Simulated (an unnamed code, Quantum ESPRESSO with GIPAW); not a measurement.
# Working through the 23Na shielding tensor of NaBH4

A GIPAW calculation (PBEsol, plane-wave PAW, Quantum ESPRESSO with GIPAW in a patched development version; no macroscopic shape term) gives this shielding tensor, in ppm and Cartesian axes, for one Na site of NaBH4 (atom 1; NaH12; site symmetry m):

```
    557.93        0.00        8.24
      0.00      557.44        0.00
      8.25        0.00      555.51
```

The cell is the Pnma form of a database entry, atoms relaxed, static and at 0 K.

**Task.** Find the isotropic shielding, the principal values, span and skew, and the reduced anisotropy and asymmetry.

1. The isotropic value is a third of the trace: (557.93 + 557.44 + 555.51) / 3 = 557.0 ppm.

2. Line positions depend to first order on the symmetric part alone, (σ + σᵀ)/2, which here differs from the tensor by rounding at most. Less the isotropic value it is

```
      0.97        0.00        8.25
      0.00        0.48        0.00
      8.25        0.00       -1.45
```

3. For this traceless matrix D, let p = tr(D²)/6 = 23.21 and q = det(D)/2 = -16.65. With φ = arccos(q / p^(3/2)) / 3 = 32.86°, the eigenvalues are 2√p cos(φ + 120°·m): 8.1, 0.5 and -8.6. So σ11 = 548.4, σ22 = 557.4 and σ33 = 565.1 ppm.

4. Span Ω = σ33 − σ11 = 16.7 ppm. Skew κ = 3(σ_iso − σ22)/Ω = -0.09.

5. In the Haeberlen order, zz is the value farthest from σ_iso (548.4), yy the nearest (557.4). The reduced anisotropy is σ_zz − σ_iso = -8.6 ppm and η = (σ_yy − σ_xx)/(σ_zz − σ_iso) = 0.89.

6. From the shielding alone, a static powder pattern of a rigid site is 16.7 ppm wide, with its peak 7.6 ppm from the most shielded edge; the quadrupolar coupling of this nucleus reshapes it and can swamp it.

Wall times in the study that this comes from, which may hold more runs than are used here (PBEsol, NaBH4, 24 atoms, k-mesh 3×4×3, cutoff 75 Ry), all on 8 MPI ranks of Arm Neoverse V2, shared host:

| program | run | wall time |
| --- | --- | --- |
| Quantum ESPRESSO's pw.x | SCF | 32 s |
| Quantum ESPRESSO's gipaw.x | NMR shieldings | 6.3 min |

Each time is that of one step. Some steps read the files of earlier runs, which need not all be listed here.

[Banner, clock, file and message-heading lines were taken out of the pw.x and gipaw.x logs.]

[Logs are printed without paths, hosts, clocks, repeated set-up lines and the standing remarks that a program may print on its own settings, such as how far it seeks lower states.]

[Hosts, paths, dates, database ids (printed as entryN), source tags and the programs' standing remarks are cut or masked in the printed files.]

[This study's Quantum ESPRESSO runs used a patched development version (8.0dev).]
